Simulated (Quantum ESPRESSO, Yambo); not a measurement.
Planning a run of Yambo 5.3.0 on BN (R3m). The input:

```
optics
bss
bse
em1s
dipoles
rim_cut
RandQpts= 1000000
RandGvec= 1 RL
Chimod= "HARTREE"
BSKmod= "SEX"
BSEmod= "resonant"
BSSmod= "d"
BSENGexx= 1 RL
BSENGBlk= 4 Ry
% BSEQptR
 1 | 1 |
%
% BSEBands
 3 | 5 |
%
% BEnRange
 0 | 9 | eV
%
% BDmRange
 0.1 | 0.1 | eV
%
BEnSteps= 181
% BLongDir
 1 | 0 | 0 |
%
% BndsRnXs
 1 | 12 |
%
NGsBlkXs= 4 Ry
% LongDrXs
 1 | 1 | 1 |
%
% KfnQP_E
 1.872 | 1.0 | 1.0 |
%
WRbsWF
FFTGvecs= 32 Ry
```

```sh
OMP_NUM_THREADS=1 mpirun -n 8 yambo -F bse16.in -J bse16,bse15_W -C bse16 > bse16.log
```

The stored states that it reads are on a 12×12×12 mesh. It takes space group R3m (No. 160, trigonal). The conventional cell has a = 2.502 Å, b = 2.502 Å, c = 10.119 Å, α = 90.00°, β = 90.00°, γ = 120.00°. Nearest to B lie 3 N at 1.44 Å. Nearest to N lie 3 B at 1.44 Å. Farther neighbours and most contacts between anions are not listed.

How long will it take on 8 MPI ranks of AMD EPYC 7B13 (Zen 3), shared host, and how much memory?

It took 95 s; on shared hardware allow 47 s to 3.2 min. Peak host memory was 5.9 GiB.

The kernel grows as the square of the matrix size, and full diagonalisation as its cube.

[Paths, hosts, dates, memory and timing lines, banners, echoed tables and standing remarks are left out of the program output.]

[Logs are printed without paths, hosts, clocks, repeated set-up lines and the standing remarks that a program may print on its own settings, such as how far it seeks lower states.]

[Runs of the session that timed out or met a known fault of the program may be left out.]

[Hosts, paths, dates, database ids (printed as entryN), source tags and the programs' standing remarks are cut or masked in the printed files.]

[This study's Quantum ESPRESSO runs used version 7.5.]
